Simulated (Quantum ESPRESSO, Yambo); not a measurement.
Two runs on SiC (F-43m).

The structure is cubic, space group F-43m (No. 216). Conventional cell: a = 4.358 Å, b = 4.358 Å, c = 4.358 Å, α = 90.00°, β = 90.00°, γ = 90.00°. Si has 4 C at 1.89 Å nearest. C has 4 Si at 1.89 Å nearest. Farther neighbours are not listed.

```xyz
2
Lattice="0.0000 2.1790 2.1790 2.1790 0.0000 2.1790 2.1790 2.1790 0.0000" Properties=species:S:1:pos:R:3 pbc="T T T"
Si    0.0000    0.0000    0.0000
C     1.0895    1.0895    1.0895
```

The cell and positions come from the Crystallography Open Database and are kept as given unless a step says otherwise.

The first (Yambo, G0W0 on PBE, norm-conserving files, 8×8×8 mesh, 103 bands, screening to 231.3 eV, Godby-Needs plasmon pole) moved the gap on the mesh from 1.36 eV to 2.11 eV.

What gap does the second give (Yambo, one-shot COHSEX on PBE, norm-conserving files, 8×8×8 mesh, 103 bands, screening to 231.3 eV, static)?

3.29 eV, that is +1.18 eV from the first. The static limit lacks the factor Z and usually overshoots.

In the one-shot COHSEX run levels were corrected at 2 k points alone, so a gap called «on the mesh» is the least over those, and an edge elsewhere would be missed.

Measured cost of this study's runs, whether or not they are used above (PBE, SiC, 2 atoms, k-mesh 8×8×8, cutoff 74 Ry), all on 8 MPI ranks of Arm Neoverse V1, shared host:

| program | run | bands | wall time |
| --- | --- | --- | --- |
| Quantum ESPRESSO's pw.x | SCF | – | 1.6 s |
| Quantum ESPRESSO's pw.x | states at fixed density | 248 | 26 s |

Each time is that of one step. Some steps read the files of earlier runs, which need not all be listed here.

[Paths, hosts, dates, memory and timing lines, banners, echoed tables and standing remarks are left out of the program output.]

[Logs are printed without paths, hosts, clocks, repeated set-up lines and the standing remarks that a program may print on its own settings, such as how far it seeks lower states.]

[Runs of the session that timed out or met a known fault of the program may be left out.]

[Hosts, paths, dates, database ids (printed as entryN), source tags and the programs' standing remarks are cut or masked in the printed files.]

[This study's Quantum ESPRESSO runs used version 7.5.]
